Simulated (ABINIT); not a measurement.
## TePb (Fm-3m): G0W0 in ABINIT against the plane-wave cutoff

How does the gap of TePb (Fm-3m) converge in the plane-wave cutoff?

Program: ABINIT 10.8.3. Level of theory: PBE and many-body steps on it, plane waves. Results are calculated unless marked as measured.

## 1. Set-up

Symmetry: Fm-3m, No. 225, cubic system. The conventional cell has a = 6.462 Å, b = 6.462 Å, c = 6.462 Å, α = 90.00°, β = 90.00°, γ = 90.00°. Nearest to Te lie 6 Pb at 3.23 Å. Nearest to Pb lie 6 Te at 3.23 Å. Farther neighbours and most contacts between anions are not listed.

The cell and positions come from the Crystallography Open Database and are kept as given unless a step says otherwise. Spin-orbit coupling is left out unless a step names it.

## 2. Empty states on the mesh, 4×4×4 mesh, 456 bands

This step: ABINIT 10.8.3; DFT, PBE, plane waves, norm-conserving pseudopotentials.

The sums over transitions need many empty states on a uniform mesh; this step solves for them.

File run.abi:

```
acell 3*1.0 Angstrom
rprim 
  -0.000000000000 3.231000000000 3.231000000000
  3.231000000000 0.000000000000 3.231000000000
  3.231000000000 3.231000000000 0.000000000000
ntypat 2
znucl 52 82
natom 2
typat 1 2
xred 
  0.500000000000 0.500000000000 0.500000000000
  0.000000000000 -0.000000000000 -0.000000000000
pp_dirpath "pseudos"
pseudos "Te.upf, Pb.upf"
ecut 34
ngkpt 4 4 4
nshiftk 1
shiftk 0 0 0
kptopt 1
chksymbreak 0
irdden 1
istwfk *1
nband 456
prtvol 0
optdriver 6
gwr_task "HDIAGO"
paral_kgb 0
occopt 1
indata_prefix "in"
outdata_prefix "out"
tmpdata_prefix "tmp"
```

Command:

```
> OMP_NUM_THREADS=1 mpirun -n 8 abinit run.abi > log
```

Numbers of over 12 decimals in the logs are rounded to 6 here.

What it wrote:

```text
.Version 10.8.3 of ABINIT. v10.8.2 released Aug 2026.

 Symmetries : space group Fm -3 m (#225); Bravais cF (face-center cubic)
[... echo of the input left out ...]
== DATASET  1 ==================================================================
-   mpi_nproc: 8, omp_nthreads: 1 (-1 if OMP is not activated)

--- !DatasetInfo
iteration_state: {dtset: 1, }
dimensions: {natom: 2, nkpt: 8, mband: 456, nsppol: 1, nspinor: 1, nspden: 1, mpw: 4338, }
cutoff_energies: {ecut:  34.0, pawecutdg:  -1.0, }
[...]
Direct band gap semiconductor
 Fundamental gap:     0.736 (eV)
   VBM:     4.179 (eV) at k: [ 5.0000E-01,  0.0000E+00,  0.0000E+00]
   CBM:     4.915 (eV) at k: [ 5.0000E-01,  0.0000E+00,  0.0000E+00]
 Direct gap:         0.736 (eV) at k: [ 5.0000E-01,  0.0000E+00,  0.0000E+00]

== END DATASET(S) ==============================================================
================================================================================

 -outvars: echo values of variables after computation  --------
           etotal      0.0000000000E+00
            nband         456
             nkpt           8
          spgroup         225
 [... the other variables as echoed above ...]

 Calculation completed.
```

It took 1.9 min on 8 MPI ranks of Arm Neoverse N1, shared host; peak memory 8.6 GiB.

Numbers from this step:

* gap: 0.7358 eV
* k of the valence top: 0.5, 0, 0
* k of the conduction bottom: 0.5, 0, 0
* least direct gap: 0.7358 eV
* k points computed: 8
* lowest point of the top converged band, above the valence top: 186.3268 eV

On this mesh the gap is 0.736 eV.

The density comes from a self-consistent run that is not shown.

## 3. Empty states on the mesh, 4×4×4 mesh, 132 bands

run.abi: that of step 2 with these lines changed.

```diff
@@ -14,3 +14,3 @@
 pseudos "Te.upf, Pb.upf"
-ecut 34
+ecut 20
 ngkpt 4 4 4
@@ -22,3 +22,3 @@
 istwfk *1
-nband 456
+nband 132
 prtvol 0
```

What it wrote:

```text
[banner, memory and clock lines left out]
.Version 10.8.3 of ABINIT. v10.8.2 released Aug 2026.

 Symmetries : space group Fm -3 m (#225); Bravais cF (face-center cubic)
[... echo of the input left out ...]
== DATASET  1 ==================================================================
-   mpi_nproc: 8, omp_nthreads: 1 (-1 if OMP is not activated)

--- !DatasetInfo
iteration_state: {dtset: 1, }
dimensions: {natom: 2, nkpt: 8, mband: 132, nsppol: 1, nspinor: 1, nspden: 1, mpw: 1964, }
cutoff_energies: {ecut:  20.0, pawecutdg:  -1.0, }
[...]
Integrated=    3.0000E+01

 === KS gaps after direct diagonalization ===
 Direct band gap semiconductor
 Fundamental gap:     0.742 (eV)
   VBM:     4.187 (eV) at k: [ 5.0000E-01,  0.0000E+00,  0.0000E+00]
   CBM:     4.929 (eV) at k: [ 5.0000E-01,  0.0000E+00,  0.0000E+00]
 Direct gap:         0.742 (eV) at k: [ 5.0000E-01,  0.0000E+00,  0.0000E+00]

== END DATASET(S) ==============================================================

 -outvars: echo values of variables after computation  --------
           etotal      0.0000000000E+00
            nband         132
             nkpt           8
          spgroup         225
 [... the other variables as echoed above ...]

 Calculation completed.
```

It took 13 s on 8 MPI ranks; peak memory 2.1 GiB.

This step gave:

```yaml
gap: 0.7418 eV
k_of_the_valence_top: 0.5, 0, 0
k_of_the_conduction_bottom: 0.5, 0, 0
least_direct_gap: 0.7418 eV
k_points_computed: 8
lowest_point_of_the_top_converged_band_above_the_valence_top: 71.5247 eV
```

On this mesh the gap is 0.742 eV.

## 4. Empty states on the mesh, 4×4×4 mesh, 132 bands

run.abi: that of step 3 with these lines changed.

```diff
@@ -14,3 +14,3 @@
 pseudos "Te.upf, Pb.upf"
-ecut 20
+ecut 27
 ngkpt 4 4 4
```

What it wrote:

```text
[banner, memory and clock lines left out]
.Version 10.8.3 of ABINIT. v10.8.2 released Aug 2026.

 Symmetries : space group Fm -3 m (#225); Bravais cF (face-center cubic)
[... echo of the input left out ...]
== DATASET  1 ==================================================================
-   mpi_nproc: 8, omp_nthreads: 1 (-1 if OMP is not activated)

--- !DatasetInfo
iteration_state: {dtset: 1, }
dimensions: {natom: 2, nkpt: 8, mband: 132, nsppol: 1, nspinor: 1, nspden: 1, mpw: 3071, }
cutoff_energies: {ecut:  27.0, pawecutdg:  -1.0, }
[...]
Integrated=    3.0000E+01

 === KS gaps after direct diagonalization ===
 Direct band gap semiconductor
 Fundamental gap:     0.737 (eV)
   VBM:     4.179 (eV) at k: [ 5.0000E-01,  0.0000E+00,  0.0000E+00]
   CBM:     4.916 (eV) at k: [ 5.0000E-01,  0.0000E+00,  0.0000E+00]
 Direct gap:         0.737 (eV) at k: [ 5.0000E-01,  0.0000E+00,  0.0000E+00]

== END DATASET(S) ==============================================================

 -outvars: echo values of variables after computation  --------
           etotal      0.0000000000E+00
            nband         132
             nkpt           8
          spgroup         225
 [... the other variables as echoed above ...]

 Calculation completed.
```

The job ended after 39 s (8 MPI ranks; peak memory 4.5 GiB).

This step gave:

```yaml
gap: 0.7367 eV
k_of_the_valence_top: 0.5, 0, 0
k_of_the_conduction_bottom: 0.5, 0, 0
least_direct_gap: 0.7367 eV
k_points_computed: 8
lowest_point_of_the_top_converged_band_above_the_valence_top: 71.5622 eV
```

On this mesh the gap is 0.737 eV.

## 5. Empty states on the mesh, 4×4×4 mesh, 136 bands

run.abi: that of step 4 with these lines changed.

```diff
@@ -14,3 +14,3 @@
 pseudos "Te.upf, Pb.upf"
-ecut 27
+ecut 42
 ngkpt 4 4 4
@@ -20,10 +20,10 @@
 chksymbreak 0
+iscf -2
 irdden 1
 istwfk *1
-nband 132
+nband 136
+nbdbuf 12
+tolwfr 1e-09
+nstep 60
 prtvol 0
-optdriver 6
-gwr_task "HDIAGO"
-paral_kgb 0
-occopt 1
 indata_prefix "in"
```

What it wrote:

```text
.Version 10.8.3 of ABINIT. v10.8.2 released Aug 2026.

 Symmetries : space group Fm -3 m (#225); Bravais cF (face-center cubic)
[... echo of the input left out ...]
== DATASET  1 ==================================================================
-   mpi_nproc: 8, omp_nthreads: 1 (-1 if OMP is not activated)

--- !DatasetInfo
iteration_state: {dtset: 1, }
dimensions: {natom: 2, nkpt: 8, mband: 136, nsppol: 1, nspinor: 1, nspden: 1, mpw: 5961, }
cutoff_energies: {ecut:  42.0, pawecutdg:  -1.0, }
[...]
2.65979    2.66529    2.66529    2.81996    2.94053    2.94054    2.94054    2.94927
   2.94927    2.94928    2.96654    2.96673    2.98239    2.98400    2.98851    2.99410
 prteigrs : prtvol=0 or 1, do not print more k-points.

== END DATASET(S) ==============================================================
================================================================================

 -outvars: echo values of variables after computation  --------
            nband         136
             nkpt           8
          spgroup         225
 [... the other variables as echoed above ...]

 Calculation completed.
```

The job ended after 55 s (8 MPI ranks; peak memory 0.73 GiB; 7.3 min of CPU time).

Numbers from this step:

- gap: 0.7355 eV
- k of the valence top: 0.5, 0, 0
- k of the conduction bottom: 0.5, 0, 0
- least direct gap: 0.7355 eV
- k points computed: 8
- lowest point of the top converged band, above the valence top: 71.5581 eV

On this mesh the gap is 0.736 eV.

## 6. Screening, 4×4×4 mesh, 124 bands, screening to 163.3 eV

The RPA dielectric matrix is built and inverted for each q.

This step: RPA screening on PBE, plane waves, norm-conserving pseudopotentials.

run.abi: that of step 5 with these lines changed.

```diff
@@ -14,3 +14,3 @@
 pseudos "Te.upf, Pb.upf"
-ecut 42
+ecut 20
 ngkpt 4 4 4
@@ -20,10 +20,11 @@
 chksymbreak 0
-iscf -2
-irdden 1
 istwfk *1
-nband 136
-nbdbuf 12
-tolwfr 1e-09
-nstep 60
-prtvol 0
+occopt 1
+irdwfk 1
+optdriver 3
+nband 124
+ecuteps 6
+inclvkb 2
+awtr 1
+symchi 1
 indata_prefix "in"
```

What it wrote:

```text
.Version 10.8.3 of ABINIT. v10.8.2 released Aug 2026.

 Symmetries : space group Fm -3 m (#225); Bravais cF (face-center cubic)
[... echo of the input left out ...]
== DATASET  1 ==================================================================
-   mpi_nproc: 8, omp_nthreads: 1 (-1 if OMP is not activated)

--- !DatasetInfo
iteration_state: {dtset: 1, }
dimensions: {natom: 2, nkpt: 8, mband: 124, nsppol: 1, nspinor: 1, nspden: 1, mpw: 1964, }
cutoff_energies: {ecut:  20.0, pawecutdg:  -1.0, }
electrons: {nelect:   3.00000000E+01, charge:   0.00000000E+00, occopt:   1.00000000E+00, tsmear:   1.00000000E-02, }

 SCREENING: Calculation of the susceptibility and dielectric matrices

 Based on a program developped by R.W. Godby, V. Olevano, G. Onida, and L. Reining.
 Incorporated in ABINIT by V. Olevano, G.-M. Rignanese, and M. Torrent.
.Using double precision arithmetic ; gwpc =  8

[... cell and pseudopotentials left out ...]
--------------------------------------------------------------------------------

 ==== K-mesh for the wavefunctions ====
 Number of points in the irreducible wedge :     8
[... list of points left out ...]
 Together with 48 symmetry operations and time-reversal symmetry
 yields    64 points in the full Brillouin Zone.

 ==== Q-mesh for the screening function ====
 Number of points in the irreducible wedge :     8
[... list of points left out ...]
 Together with 48 symmetry operations and time-reversal symmetry
 yields    64 points in the full Brillouin Zone.

 setmesh: FFT mesh size selected  =    27x   27x   27
          total number of points  =        19683

 vcoul_init : cutoff-mode = AUXILIARY_FUNCTION
 q-points for optical limit:   1
     1)      0.000010    0.000020    0.000030

- screening: taking advantage of time-reversal symmetry
- Maximum band index for partially occupied states nbvw = 15
- Remaining bands to be divided among processors   nbcw = 109
- Number of bands treated by each node ~13

 Number of electrons calculated from density =   30.0000; Expected =   30.0000
 average of density, n =  0.065900
 r_s =    1.5358
 omega_plasma =   24.7627 [eV]

 calculating chi0 at frequencies [eV] :
  1    0.000000E+00    0.000000E+00
  2    0.000000E+00    2.476267E+01

--------------------------------------------------------------------------------
  q-point number  1        q = ( 0.000000, 0.000000, 0.000000) [r.l.u.]
--------------------------------------------------------------------------------
[... chi0 elements left out ...]
 For q-point:  0.000010 0.000020 0.000030
  dielectric constant =  36.4012
  dielectric constant without local fields =  39.3275

  Average fulfillment of the sum rule on Im[epsilon] for q-point    1 :     87.68  [%]
[... wings left out ...]
  q-point number  2        q = ( 0.250000, 0.000000, 0.000000) [r.l.u.]
--------------------------------------------------------------------------------
[... chi0 elements left out ...]
  Average fulfillment of the sum rule on Im[epsilon] for q-point    2 :    115.32  [%]

 [... 6 further q-points ...]
```

Run time: 50 s. Hardware: 8 MPI ranks; peak memory 1.2 GiB.

Numbers from this step:

```yaml
eps_infinity_with_local_fields_on_this_mesh_along_the_program_s_q_direction: 36.40
the_same_without_local_fields: 39.33
plasma_frequency: 24.76 eV
plane_waves_in_the_screening_matrix: 331
```

Local fields lower ε∞ by 7 %.

## 7. 20 Ha

This step: G0W0 on PBE, plane waves, norm-conserving pseudopotentials.

run.abi: that of step 6 with these lines changed.

```diff
@@ -23,8 +23,17 @@
 irdwfk 1
-optdriver 3
+optdriver 4
 nband 124
+gwcalctyp 0
+ecutsigx 20
+symsigma 1
+nkptgw 2
+kptgw 
+  0.5000000000 0.0000000000 0.0000000000
+  0.0000000000 0.0000000000 0.0000000000
+bdgw 
+  13 18
+  13 18
 ecuteps 6
-inclvkb 2
-awtr 1
-symchi 1
+irdscr 1
+ppmodel 1
 indata_prefix "in"
```

What it wrote:

```text
.Version 10.8.3 of ABINIT. v10.8.2 released Aug 2026.

 Symmetries : space group Fm -3 m (#225); Bravais cF (face-center cubic)
[... echo of the input left out ...]
== DATASET  1 ==================================================================
-   mpi_nproc: 8, omp_nthreads: 1 (-1 if OMP is not activated)

--- !DatasetInfo
iteration_state: {dtset: 1, }
dimensions: {natom: 2, nkpt: 8, mband: 124, nsppol: 1, nspinor: 1, nspden: 1, mpw: 1964, }
cutoff_energies: {ecut:  20.0, pawecutdg:  -1.0, }
electrons: {nelect:   3.00000000E+01, charge:   0.00000000E+00, occopt:   1.00000000E+00, tsmear:   1.00000000E-02, }

 SIGMA: Calculation of the GW corrections

 Based on a program developped by R.W. Godby, V. Olevano, G. Onida, and L. Reining.
 Incorporated in ABINIT by V. Olevano, G.-M. Rignanese, and M. Torrent.
.Using double precision arithmetic ; gwpc =  8

[... cell and pseudopotentials left out ...]
--------------------------------------------------------------------------------

 ==== K-mesh for the wavefunctions ====
 Number of points in the irreducible wedge :     8
[... list of points left out ...]
 Together with 48 symmetry operations and time-reversal symmetry
 yields    64 points in the full Brillouin Zone.

 ==== Q-mesh for screening function ====
 Number of points in the irreducible wedge :     8
[... list of points left out ...]
 Together with 48 symmetry operations and time-reversal symmetry
 yields    64 points in the full Brillouin Zone.

 vcoul_init : cutoff-mode = AUXILIARY_FUNCTION
 q-points for optical limit:   1
     1)      0.000010    0.000020    0.000030
 setmesh: FFT mesh size selected  =    36x   36x   36
          total number of points  =        46656

 Number of electrons calculated from density =   30.0000; Expected =   30.0000
 average of density, n =  0.065900
 r_s =    1.5358
 omega_plasma =   24.7627 [eV]

 === KS Band Gaps ===
  >>>> For spin  1
   Minimum direct gap =   0.7418 [eV], located at k-point      :   0.5000  0.0000  0.0000
   Fundamental gap    =   0.7418 [eV], Top of valence bands at :   0.5000  0.0000  0.0000
                                       Bottom of conduction at :   0.5000  0.0000  0.0000
 SIGMA fundamental parameters:
 PLASMON POLE MODEL  1
 number of plane-waves for SigmaX                 1917
 number of plane-waves for SigmaC and W            331
 number of plane-waves for wavefunctions          1917
 number of bands                                   124
 number of independent spin polarizations            1
 number of spinorial components                      1
 number of k-points in IBZ                           8
 number of q-points in IBZ                           8
 number of symmetry operations                      48
 number of k-points in BZ                           64
 number of q-points in BZ                           64
 number of frequencies for dSigma/dE                 9
 frequency step for dSigma/dE [eV]                0.25
 number of omega for Sigma on real axis              0
 max omega for Sigma on real axis  [eV]           0.00
 zcut for avoiding poles [eV]                     0.10

 EPSILON^-1 parameters (SCR file):
 dimension of the eps^-1 matrix on file            331
 dimension of the eps^-1 matrix used               331
 number of plane-waves for wavefunctions          1917
 number of bands                                   124
 number of q-points in IBZ                           8
 number of frequencies                               2
 number of real frequencies                          1
 number of imag frequencies                          1

 matrix elements of self-energy operator (all in [eV])

 Perturbative Calculation

--- !SelfEnergy_ee
iteration_state: {dtset: 1, }
kpoint     : [   0.500,    0.000,    0.000, ]
spin       : 1
KS_gap     :    0.742
QP_gap     :    1.098
Delta_QP_KS:    0.356
data: !SigmaeeData |
     Band     E0 <VxcDFT>   SigX SigC(E0)      Z dSigC/dE  Sig(E)    E-E0       E
       13   3.297 -11.860 -14.481   1.642   0.785  -0.275 -12.627  -0.767   2.530
       14   3.297 -11.860 -14.481   1.642   0.785  -0.275 -12.627  -0.767   2.530
       15   4.187 -12.210 -13.884   0.795   0.793  -0.262 -12.907  -0.698   3.490
       16   4.929  -9.780  -7.166  -3.041   0.802  -0.247 -10.122  -0.342   4.587
       17   5.514 -10.028  -7.511  -2.931   0.800  -0.251 -10.359  -0.330   5.184
       18   5.514 -10.028  -7.511  -2.931   0.800  -0.251 -10.359  -0.330   5.184

--- !SelfEnergy_ee
iteration_state: {dtset: 1, }
kpoint     : [   0.000,    0.000,    0.000, ]
spin       : 1
KS_gap     :    5.448
QP_gap     :    5.929
Delta_QP_KS:    0.480
data: !SigmaeeData |
     Band     E0 <VxcDFT>   SigX SigC(E0)      Z dSigC/dE  Sig(E)    E-E0       E
[...]
16   8.298 -10.815  -7.368  -3.953   0.782  -0.278 -11.211  -0.396   7.902
       17   8.298 -10.815  -7.368  -3.953   0.782  -0.278 -11.211  -0.396   7.902
       18   8.298 -10.815  -7.368  -3.953   0.782  -0.278 -11.211  -0.396   7.902

== END DATASET(S) ==============================================================
================================================================================

 -outvars: echo values of variables after computation  --------
           etotal      0.0000000000E+00
            nband         124
             nkpt           8
          spgroup         225
 [... the other variables as echoed above ...]

 Calculation completed.
```

The job ended after 22 s (8 MPI ranks; peak memory 1.4 GiB; 2.9 min of CPU time).

This step gave:

```yaml
g0w0_gap_on_the_points_computed: 1.097 eV
starting_gap_on_the_mesh: 0.7418 eV
k_of_the_valence_top: 0.5, 0, 0
k_of_the_conduction_bottom: 0.5, 0, 0
z_at_the_valence_top: 0.793
z_at_the_conduction_bottom: 0.802
least_direct_g0w0_gap_on_the_computed_points: 1.097 eV
```

[end of part 1 of 2]

[Paths, hosts, dates, memory and timing lines, banners, echoed tables and standing remarks are left out of the program output.]

[Logs are printed without paths, hosts, clocks, repeated set-up lines and the standing remarks that a program may print on its own settings, such as how far it seeks lower states.]

[Runs of the session that timed out or met a known fault of the program may be left out.]

[Hosts, paths, dates, database ids (printed as entryN), source tags and the programs' standing remarks are cut or masked in the printed files.]

[G0W0 gaps are taken among the corrected bands and points alone; a level outside them can change the order at an edge.]

[Where the unnamed code stands beside ABINIT at settings called matched, ABINIT's density can come from a denser mesh and the files from another edition; pairs whose starting gaps differed by over 0.03 eV were left out, so agreement reads better than it is.]
